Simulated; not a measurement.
# Bilayer T-MnO2: surface electronic structure, part 2 of 4

How far below the vacuum do the levels of bilayer T-MnO2 lie, and where along the normal do they sit?

DFT, PBEsol+U, plane-wave PAW, default files, scalar-relativistic.

So far. Step 2 (The crystal that the slab is cut from): This run is spin-polarised, with a net moment of 6.00 μB a cell.

## (3) Relaxing the atoms

System of this step: MnO2. The cell holds 6 atoms: 4 O and 2 Mn. Cell: a = 2.855 Å, b = 2.855 Å, c = 22.015 Å, α = 90.0°, β = 90.0°, γ = 120.0°. It derives from MnO2. How the cell was made: sheets cut from a layered crystal; 2 sheets. Regions: L1, 1 atom (1 O); L2, 1 atom (1 Mn); L3, 1 atom (1 O); mid, 1 atom (1 O); rest, 2 atoms (1 Mn and 1 O). Vacuum lies along c.

The cut or typed positions aren't at rest, and spectra shift with geometry, so the relaxation comes first. A dispersion term is on, which sets the spacing of the sheets.

input.yaml reads:

```yaml
crystal:
  lattice:
    - [2.854955437, 0.0, 0.0]
    - [-1.427477719, 2.472463935, 0.0]
    - [0.0, 0.0, 22.0150501733]
  atoms:
    - { symbol: O, position: [0.666666667, 0.333333333, 0.659323965] }
    - { symbol: Mn, position: [0.0, 0.0, 0.616076759], spin: 4.0 }
    - { symbol: O, position: [0.333333333, 0.666666667, 0.572829554] }
    - { symbol: O, position: [0.333333333, 0.666666667, 0.427170446] }
    - { symbol: Mn, position: [0.0, 0.0, 0.383923241], spin: 4.0 }
    - { symbol: O, position: [0.666666667, 0.333333333, 0.340676035] }
magnetization:
  spin_polarized: true
kpoints:
  mp_grid: { grid: [12, 12, 1] }
scf:
  occupations: { method: fermi_dirac, width: 0.05 }
  n_extra_bands: 8
hamiltonian:
  xc: pbesol
  pseudopotentials: { kind: paw }
  dispersion: d3bj
  hubbard: [{ species: Mn, l: d, u_eff: 3.9 }]
output:
  forces: true
  write_potential: true
  volumetric_format: []
relax:
  f_tol: 0.03
  max_steps: 45
```

Launch:

```sh
dft run input.yaml --threads 4 --pin off --max-ram 12288MiB --backend cpu --events-out ev --progress --plain --runs-dir out
```

Numbers of over 12 decimals in the logs are rounded to 6 here.

The log of the run:

```text
[...]
Crystal: 6 atoms, lattice volume = 155.399 Å³
Basis set: ecut = 420 eV, 3061 PW (Γ), exchange–correlation on 40×40×300 points (8 copies of the dense FFT grid, shifted against one another)
Bands: 35, of which v1, the nominal top of the filled ones, is band 27 counted from 1 (26 counted from 0)
Symmetry: 12 space group operations
[...]
k-points: 19 of 144 (time reversal used)
[...]
Starting moments: Σ|m| = 8 μB on 2 of 6 sites
[...]
SCF iter   1: F=—  HF=-9979.455675 eV  |F-HF|=—  |Δ(HF+E_count)|=         —  Δρ=7.73e-2 (↑7.73e-2 ↓6.58e-2)  dr2=2.61e1  dr2_m=1.08e0  M=6.000 μB ∫|m|=7.318 μB  β_m=0.30  ethr=3.10e-3  ⟨swp⟩=9.1  Hψ=6221  notcnv=0
[...]
SCF iter  15: F=—  HF=-9976.056280 eV  |F-HF|=—  |Δ(HF+E_count)|=   1.50e-3  Δρ=2.02e-3 (↑2.02e-3 ↓1.10e-3)  dr2=1.22e-3  dr2_m=3.43e-3  M=6.000 μB ∫|m|=7.023 μB  β_m=0.30  ethr=3.18e-8  ⟨swp⟩=3.0  Hψ=2622  notcnv=0  defer=23
[...]
spin-set hold released at iteration 15 (site moments' squared step at or under half its running peak, from the soft ceiling on): the magnetisation degrees of freedom join the quasi-Newton model from the next iteration; the mixer history was flushed
SCF iter  16: F=—  HF=-9976.057423 eV  |F-HF|=—  |Δ(HF+E_count)|=   1.14e-3  Δρ=1.60e-3 (↑9.28e-4 ↓1.60e-3)  dr2=7.50e-4  dr2_m=2.25e-3  M=6.000 μB ∫|m|=7.007 μB  β_m=0.46  ethr=3.18e-8  ⟨swp⟩=3.1  Hψ=3157  notcnv=0  defer=23
[...]
SCF iter  20: F=-9976.060574 eV  HF=-9976.060566 eV  |F-HF|=8.54e-6  |Δ(HF+E_count)|=   7.76e-5  Δρ=4.31e-5 (↑3.76e-5 ↓4.31e-5)  dr2=1.76e-6  dr2_m=1.98e-6  M=6.000 μB ∫|m|=6.889 μB  ethr=3.18e-8  ⟨swp⟩=10.7  Hψ=11570  notcnv=0
SCF 1 converged in 20 iterations: F = -9976.060574 eV  dr2 = 1.76e-6
[...]
relax step   1: F+E_penalty+E_count = -9976.06057430 eV  Δ(F+E_penalty+E_count) = +0.000e0 eV  max|allowed force component| = 7.484e-2 eV/Å  Δτ_max = 0.0000 Å  (20 SCF iters, dr2 threshold 2.25e-5 eV, accepted)
[...]
Starting moments: Σ|m| = 8 μB on 2 of 6 sites; this step starts from the density that it was given
[...]
iter 1 solved again at ethr=2.37e-4 eV; its pass at ethr=3.10e-3 eV (dr2=1.28e-1 eV) is discarded
[...]
SCF iter  10: F=-9976.064403 eV  HF=-9976.064403 eV  |F-HF|=1.42e-8  |Δ(HF+E_count)|=   7.60e-8  Δρ=3.14e-6 (↑2.37e-6 ↓3.14e-6)  dr2=2.03e-8  dr2_m=5.48e-9  M=6.000 μB ∫|m|=6.899 μB  ethr=1.85e-10  ⟨swp⟩=10.7  Hψ=9299  notcnv=0
SCF 2 converged in 10 iterations: F = -9976.064403 eV  dr2 = 2.03e-8
[...]
relax step   2: F+E_penalty+E_count = -9976.06440336 eV  Δ(F+E_penalty+E_count) = -3.829e-3 eV  max|allowed force component| = 2.564e-2 eV/Å  Δτ_max = 0.1046 Å  (10 SCF iters, accepted)
NSCF: frozen V_eff on 19 k-points
the band table was solved once a step of the walk had ended and its energy, with any forces and stress, was formed, with the checks that follow a solve (6348 applications of the Hamiltonian). They found nothing against the state; the energy, forces and stress were not computed again (output.eigenvalues in the input reference)
WARN: The output density's exchange-correlation potential varies sharply where the density is thin. Do not read a vacuum level from v_tot or v_xc, or from such a field of the output density. On a cell that repeats whose density bears no net charge and no dipole along the vacuum's axis use v_es (v_loc + v_h of the components); under efield.dipole_correction with no amplitude use v_es + v_field, which holds any externa [...]
an SCF from antiferromagnetic starting moments (0.00, -4.00, 0.00, 0.00, 4.00, 0.00 Bohr magnetons, atom by atom) was not made, so that it is not known whether that order lies lower: the deck asks for what bars it, or types moments that do (magnetization.spin_polarized, in the input reference, names some of the keys), or the run goes by scf.lower_state_search: light, the default, which as a rule tries one only behind [...]
SCF converged after 10 iterations
Magnetization: 6.0000 μB (30.0000 up, 24.0000 down)
Absolute magnetization: 6.9025 μB (∫|ρ↑−ρ↓|, with the PAW one-centre terms)
[...]
Per-site moments (μB) at R_I (Å): [(-0.095813, 0.785694), (2.758466, 0.785584), (-0.095640, 0.785584), (-0.095640, 0.785584), (2.758466, 0.785584), (-0.095813, 0.785694)]
Free energy (F): -9976.064403 eV
[...]
Internal energy: -9976.064403 eV  (E = F + TS)
E sigma→0 (E₀):  -9976.064403 eV
Fermi energy:    -0.780718 eV
[...]
--- Forces (eV/Å), atoms counted from 1 ---
  atom   1  O     -0.00000000    -0.00000000     0.02563910
  atom   2  Mn     0.00000000     0.00000000    -0.00866239
  atom   3  O      0.00000000     0.00000000    -0.01279394
  atom   4  O      0.00000000     0.00000000     0.01279394
  atom   5  Mn     0.00000000     0.00000000     0.00866239
  atom   6  O     -0.00000000    -0.00000000    -0.02563910
  max |Σ_I F_I| component: 3.56e-17 eV/Å
--- Band table (eV; the first three rows and the last of 38) ---
  k-point 0 ↑: bands = [... 23 lower, -2.5768, -2.3814, -2.3814, -2.3595, -2.3595, -2.3529, -2.0870, 1.5337, ... 4 higher]
  k-point 1 ↑: bands = [... 23 lower, -2.7833, -2.7754, -2.4051, -2.3509, -2.3293, -2.1452, -1.9146, 1.2719, ... 4 higher]
  k-point 2 ↑: bands = [... 23 lower, -3.2891, -2.5262, -2.3447, -2.3233, -2.1727, -2.1353, -1.8563, 0.6760, ... 4 higher]
  k-point 18 ↓: bands = [... 23 lower, -3.5769, 1.4744, 1.4965, 1.9362, 1.9822, 1.9828, 2.0335, 2.9502, ... 4 higher]
Occupation matrices written to <dir>
--- The result so far, ahead of a search for a lower minimum behind the relaxation; the run's own can be another ---
--- Relaxed structure (2 steps of the walk, 2 accepted, 0 SCFs on fresh bases) ---
  F+E_penalty+E_count = -9976.06440336 eV   max|allowed force component| = 2.564e-2 eV/Å
  atoms:
    - { symbol: O, position: [0.666667, 0.333333, 0.654764] }
    - { symbol: Mn, position: [-6.661158940634849e-19, 0, 0.611408] }
    - { symbol: O, position: [0.333333, 0.666667, 0.568077] }
    - { symbol: O, position: [0.333333, 0.666667, 0.431923] }
    - { symbol: Mn, position: [6.661158940613654e-19, 0, 0.388592] }
    - { symbol: O, position: [0.666667, 0.333333, 0.345236] }
--- Search for a lower minimum behind the relaxation: the rows below count on from the relaxation's ---
SCF iter   1: F=—  HF=-9978.948040 eV  |F-HF|=—  |Δ(HF+E_count)|=         —  Δρ=8.16e-2 (↑8.16e-2 ↓6.47e-2)  dr2=2.59e1  dr2_m=1.51e0  M=6.000 μB ∫|m|=7.243 μB  β_m=0.30  ethr=3.10e-3  ⟨swp⟩=9.1  Hψ=6251  notcnv=0
[...]
SCF iter  16: F=-9976.064403 eV  HF=-9976.064403 eV  |F-HF|=5.71e-8  |Δ(HF+E_count)|=   2.10e-8  Δρ=2.64e-6 (↑2.41e-6 ↓2.64e-6)  dr2=6.38e-8  dr2_m=3.05e-9  M=6.000 μB ∫|m|=6.899 μB  ethr=1.85e-10  ⟨swp⟩=3.1  Hψ=3130  notcnv=0
SCF 1 converged in 16 iterations: F = -9976.064403 eV  dr2 = 6.38e-8
a single-point calculation of the run's input, under the relaxation's own `scf.mixing.negative_modes` where the relaxation goes by `scf.lower_state_search: light` itself or types `scf.max_iter`, was made at the relaxed geometry, from the atoms, in 16 SCF iterations in all. It converged +0.0 meV from the relaxation's final energy, with moments (-0.10, 2.76, -0.10, -0.10, 2.76, -0.10 Bohr magnetons, atom by atom), which does not count as lower, and the relaxation's result stands. No further magnetic order was relaxed to its end, and one can end lower (see `relax.adjacent_minimum`).
SCF converged after 10 iterations
Magnetization: 6.0000 μB (30.0000 up, 24.0000 down)
Absolute magnetization: 6.9025 μB (∫|ρ↑−ρ↓|, with the PAW one-centre terms)
[...]
Per-site moments (μB) at R_I (Å): [(-0.095813, 0.785694), (2.758466, 0.785584), (-0.095640, 0.785584), (-0.095640, 0.785584), (2.758466, 0.785584), (-0.095813, 0.785694)]
Free energy (F): -9976.064403 eV
[...]
Internal energy: -9976.064403 eV  (E = F + TS)
E sigma→0 (E₀):  -9976.064403 eV
Fermi energy:    -0.780718 eV
[...]
--- Forces (eV/Å), atoms counted from 1 ---
  atom   1  O     -0.00000000    -0.00000000     0.02563910
  atom   2  Mn     0.00000000     0.00000000    -0.00866239
  atom   3  O      0.00000000     0.00000000    -0.01279394
  atom   4  O      0.00000000     0.00000000     0.01279394
  atom   5  Mn     0.00000000     0.00000000     0.00866239
  atom   6  O     -0.00000000    -0.00000000    -0.02563910
  max |Σ_I F_I| component: 3.56e-17 eV/Å
--- Band table (eV; the first three rows and the last of 38) ---
  k-point 0 ↑: bands = [... 23 lower, -2.5768, -2.3814, -2.3814, -2.3595, -2.3595, -2.3529, -2.0870, 1.5337, ... 4 higher]
  k-point 1 ↑: bands = [... 23 lower, -2.7833, -2.7754, -2.4051, -2.3509, -2.3293, -2.1452, -1.9146, 1.2719, ... 4 higher]
  k-point 2 ↑: bands = [... 23 lower, -3.2891, -2.5262, -2.3447, -2.3233, -2.1727, -2.1353, -1.8563, 0.6760, ... 4 higher]
  k-point 18 ↓: bands = [... 23 lower, -3.5769, 1.4744, 1.4965, 1.9362, 1.9822, 1.9828, 2.0335, 2.9502, ... 4 higher]
--- Relaxed structure (2 steps of the walk, 2 accepted, 0 SCFs on fresh bases) ---
  F+E_penalty+E_count = -9976.06440336 eV   max|allowed force component| = 2.564e-2 eV/Å
  atoms:
    - { symbol: O, position: [0.666667, 0.333333, 0.654764] }
    - { symbol: Mn, position: [-6.661158940634849e-19, 0, 0.611408] }
    - { symbol: O, position: [0.333333, 0.666667, 0.568077] }
    - { symbol: O, position: [0.333333, 0.666667, 0.431923] }
    - { symbol: Mn, position: [6.661158940613654e-19, 0, 0.388592] }
    - { symbol: O, position: [0.666667, 0.333333, 0.345236] }
```

It took 20 s on 4 threads of Intel Xeon Platinum 8488C (Sapphire Rapids), shared host; peak memory 0.64 GiB; 75 s of CPU time.

The steps of the relaxation:

```tsv
step	energy less that of the first step (eV)	largest force component (eV/Å)
1	0.0000	0.0748
2	-0.0038	0.0256
2	-0.0038	0.0256
```

Forces are held to the 12 operations that the run works with; a distortion that breaks them can't arise in this run.

The atoms that moved most (Å):

```tsv
atom	dx	dy	dz	length
O4	0.000	0.000	0.105	0.105
O3	0.000	0.000	-0.105	0.105
Mn2	0.000	0.000	-0.103	0.103
Mn5	0.000	0.000	0.103	0.103
O6	0.000	0.000	0.100	0.100
O1	0.000	0.000	-0.100	0.100
```

Final coordinates:

```xyz
6
Lattice="2.8550 0.0000 0.0000 -1.4275 2.4725 0.0000 0.0000 0.0000 22.0151" Properties=species:S:1:pos:R:3
O     1.4275    0.8242   14.4147
Mn    0.0000    0.0000   13.4602
O     0.0000    1.6483   12.5062
O     0.0000    1.6483    9.5088
Mn    0.0000    0.0000    8.5549
O     1.4275    0.8242    7.6004
```

This step gave:

* free energy: -9976.0644 eV
* Fermi energy: -0.7807 eV
* absolute magnetization: 6.903 μB
* site moments: -0.09581, 2.758, -0.09564, -0.09564, 2.758, -0.09581 μB
* symmetry operations: 12
* gap on the k-mesh: 2.063 eV
* ionisation potential, upper face: 8.323 eV
* upper vacuum level less the lowest empty level (Kohn–Sham affinity): 6.26 eV
* ionisation potential, lower face: 8.323 eV

The relaxation ends 0.6 meV an atom lower, with a largest force component of 0.026 eV/Å.

## (4) Layer-resolved bands, DOS and potential

This is the main run. States are solved along the surface zone's path and weighed by where they lie along the normal, since photoemission sees the top layers.

input.yaml reads:

```yaml
crystal:
  lattice:
    - [2.8549554369, 3.0e-10, 0.0]
    - [-1.4274777187, 2.4724639349, 0.0]
    - [0.0, 0.0, 22.0150501733]
  atoms:
    - { symbol: O, position: [0.6666666667, 0.3333333333, 0.6547635174] }
    - { symbol: Mn, position: [0.0, 0.0, 0.6114083331], spin: 4.0 }
    - { symbol: O, position: [0.3333333333, 0.6666666667, 0.5680772318] }
    - { symbol: O, position: [0.3333333333, 0.6666666667, 0.4319227682] }
    - { symbol: Mn, position: [0.0, 0.0, 0.3885916669], spin: 4.0 }
    - { symbol: O, position: [0.6666666667, 0.3333333333, 0.3452364826] }
magnetization:
  spin_polarized: true
kpoints:
  mp_grid: { grid: [18, 18, 1] }
scf:
  occupations: { method: fermi_dirac, width: 0.05 }
  n_extra_bands: 8
hamiltonian:
  xc: pbesol
  pseudopotentials: { kind: paw }
  hubbard: [{ species: Mn, l: d, u_eff: 3.9 }]
output:
  forces: true
  write_potential: true
  volumetric_format: []
  efg: { contact_densities: true }
  dos:
    projected: true
    de: 0.05
    e_range: [-30, 12]
    method: { smearing: { sigma: 0.15, scheme: gaussian } }
  eigenstates:
    kpoints:
      - [0.33333333, 0.33333333, 0.0]
      - [0.31666667, 0.31666667, 0.0]
      - [0.3, 0.3, 0.0]
      - [0.28333333, 0.28333333, 0.0]
      - [0.26666667, 0.26666667, 0.0]
      - [0.25, 0.25, 0.0]
      # [... 40 more points ...]
      - [0.36666667, 0.26666667, 0.0]
      - [0.35, 0.3, 0.0]
    e_range: [-8.0, 4.0]
    unfold:
      supercell_matrix: [[1, 0, 0], [0, 1, 0], [0, 0, 1]]
      layers:
        axis: 3
        edges: [0.163542, 0.420614, 0.575277, 0.575377, 0.836457]
```

The log of the run:

```text
[...]
Crystal: 6 atoms, lattice volume = 155.399 Å³
Basis set: ecut = 420 eV, 3061 PW (Γ), exchange–correlation on 40×40×300 points (8 copies of the dense FFT grid, shifted against one another)
Bands: 35, of which v1, the nominal top of the filled ones, is band 27 counted from 1 (26 counted from 0)
Symmetry: 12 space group operations
[...]
k-points: 37 of 324 (time reversal used)
[...]
Starting moments: Σ|m| = 8 μB on 2 of 6 sites
[...]
SCF iter   1: F=—  HF=-9978.473574 eV  |F-HF|=—  |Δ(HF+E_count)|=         —  Δρ=8.16e-2 (↑8.16e-2 ↓6.47e-2)  dr2=2.59e1  dr2_m=1.51e0  M=6.000 μB ∫|m|=7.243 μB  β_m=0.30  ethr=3.10e-3  ⟨swp⟩=9.1  Hψ=12311  notcnv=0
[...]
SCF iter  15: F=-9975.590212 eV  HF=-9975.590213 eV  |F-HF|=3.18e-8  |Δ(HF+E_count)|=   3.47e-7  Δρ=5.13e-6 (↑5.13e-6 ↓2.84e-6)  dr2=4.89e-8  dr2_m=1.13e-8  M=6.000 μB ∫|m|=6.899 μB  ethr=1.85e-10  ⟨swp⟩=17.7  Hψ=24283  notcnv=0
SCF 1 converged in 15 iterations: F = -9975.590212 eV  dr2 = 4.89e-8
[...]
SCF converged after 15 iterations
Magnetization: 6.0000 μB (30.0000 up, 24.0000 down)
Absolute magnetization: 6.9028 μB (∫|ρ↑−ρ↓|, with the PAW one-centre terms)
[...]
Per-site moments (μB) at R_I (Å): [(-0.095840, 0.785694), (2.758511, 0.785584), (-0.095679, 0.785584), (-0.095679, 0.785584), (2.758511, 0.785584), (-0.095840, 0.785694)]
Free energy (F): -9975.590212 eV
[...]
Internal energy: -9975.590212 eV  (E = F + TS)
E sigma→0 (E₀):  -9975.590212 eV
Fermi energy:    -0.782275 eV
[...]
--- Forces (eV/Å), atoms counted from 1 ---
  atom   1  O     -0.00000000    -0.00000000     0.03911776
  atom   2  Mn    -0.00000000     0.00000000     0.03112747
  atom   3  O     -0.00000000     0.00000000    -0.00149017
  atom   4  O     -0.00000000     0.00000000     0.00149017
  atom   5  Mn     0.00000000     0.00000000    -0.03112747
  atom   6  O     -0.00000000    -0.00000000    -0.03911776
  max |Σ_I F_I| component: 7.42e-17 eV/Å
--- PAW observables at the nuclei: V_zz in 10²¹ V/m², potentials from the cell's mean, atoms counted from 1 ---
  atom   1  O  V_zz =    -3.068865   η = 0.0000   by run symmetry: allowed
            electrostatic potential = -613.014343 V   contact ρ = 2145.551102 e/Å³   contact ρ_s (e/Å³): all electrons +0.300446, valence +0.110606
  atom   2  Mn V_zz =    +1.821397   η = 0.0000   by run symmetry: allowed
[...]
atom   3  O  V_zz =    -3.051751   η = 0.0000   by run symmetry: allowed
[...]
atom   4  O  V_zz =    -3.051751   η = 0.0000   by run symmetry: allowed
[...]
atom   5  Mn V_zz =    +1.821397   η = 0.0000   by run symmetry: allowed
[...]
atom   6  O  V_zz =    -3.068865   η = 0.0000   by run symmetry: allowed
[...]
--- Band table (eV; the first three rows and the last of 74) ---
  k-point 0 ↑: bands = [... 23 lower, -2.5767, -2.3812, -2.3812, -2.3593, -2.3593, -2.3526, -2.0867, 1.5339, ... 4 higher]
  k-point 1 ↑: bands = [... 23 lower, -2.6422, -2.6284, -2.4578, -2.3656, -2.3440, -2.1919, -1.9729, 1.4133, ... 4 higher]
  k-point 2 ↑: bands = [... 23 lower, -2.9597, -2.7457, -2.3379, -2.3228, -2.3164, -2.1221, -1.8768, 1.0914, ... 4 higher]
  k-point 36 ↓: bands = [... 23 lower, -3.5769, 1.4748, 1.4968, 1.9365, 1.9825, 1.9831, 2.0338, 2.9506, ... 4 higher]
Occupation matrices written to <dir>
```

Elapsed: 22 s, on 4 threads; peak memory 0.83 GiB; 82 s of CPU time.

This step gave:

- free energy: -9975.5902 eV
- Fermi energy: -0.7823 eV
- site moments: -0.09584, 2.759, -0.09568, -0.09568, 2.759, -0.09584 μB
- gap on the k-mesh: 2.029 eV
- zero of energy: valence-band maximum
- share of occupied states in no projected shell: 0.0061 of the occupied states in the window
- ionisation potential, upper face: 8.319 eV
- upper vacuum level less the lowest empty level (Kohn–Sham affinity): 6.290 eV
- ionisation potential, lower face: 8.319 eV

A(k,E), total, spin up over k along the path and E. Zero: valence-band maximum.

Ten even steps from '_' (0.0 eV⁻¹) to '@' (8.3 eV⁻¹), each cell a mean:
```
____________________________________________________________
____________________________________________________________
__________________..--++****--::....____..........__________
............::----++==::....====----------------====--......
************==----..__________..--::..::------------==******
__________________________________..::::..__________________
____________________________________________________________
____________________________________________________________
____________________________________________________________
______::------++**++++========++++++--::..__________________
::----::..::****++++**@@@@@@##**++**##++----..____..------::
++==----++++..__..--==::::::====..__..++**--==++****======++
....::==::__..::--..____________::------++##++--..________..
----::..------..________________________..::==++++::..------
..::----..__________________________________..::--%%%%++::..
@@##==--..__________..::--::..____________..------::==**%%@@
::--==----------==****++++++**##**::....--------------::::::
----========::----..____________::++####++++====------------
______..--==++--__________________::==**##**====--..________
________..====--==--..........--======::________..----..____
--------::....--****##########**++--__________________------
======--------::..::----------::::----::______________::--==
```
Columns: k along the path (Å⁻¹) from 0 to 3.47; rows upwards: E (eV) from -6.65 to 4.75.

A(k,E), total, spin dn over k along the path and E. Zero: valence-band maximum.

Ten even steps from '0' (0.0 eV⁻¹) to '9' (7.5 eV⁻¹), each cell a mean:
```
444455555322222344443211112334
655445543222222234555444444556
678898876210001244444455557776
111000013677777644334444432111
000000000000110000000000000000
000000000000000000000000000000
000000000000000000000000000000
000000000000000000000000000000
000000000000000000000000000000
000000122100000112100000000000
000133222359996422233100000000
013310002573336542001333332100
653100143300000322343222233566
765556432000000022124677743367
012333310000000002332111157310
001344431000000012234444422310
443112567777777776654444421144
976776444566566544321100023469
112100000000000000123200013421
000000000000000000000133331000
000000000000000000000000000000
000000000000000000000000000000
```
Columns: k along the path (Å⁻¹) from 0 to 3.47; rows upwards: E (eV) from -6.65 to 4.75.

(Part 2 of 4 ends here.)

[Logs are printed without paths, hosts, clocks, repeated set-up lines and the standing remarks that a program may print on its own settings, such as how far it seeks lower states.]

[Hosts, paths, dates, database ids (printed as entryN), source tags and the programs' standing remarks are cut or masked in the printed files.]

[Maps of the electrostatic potential energy from the program leave out the sawtooth potential of an applied field or a dipole correction, so their vacuum need not be flat; work functions include it.]
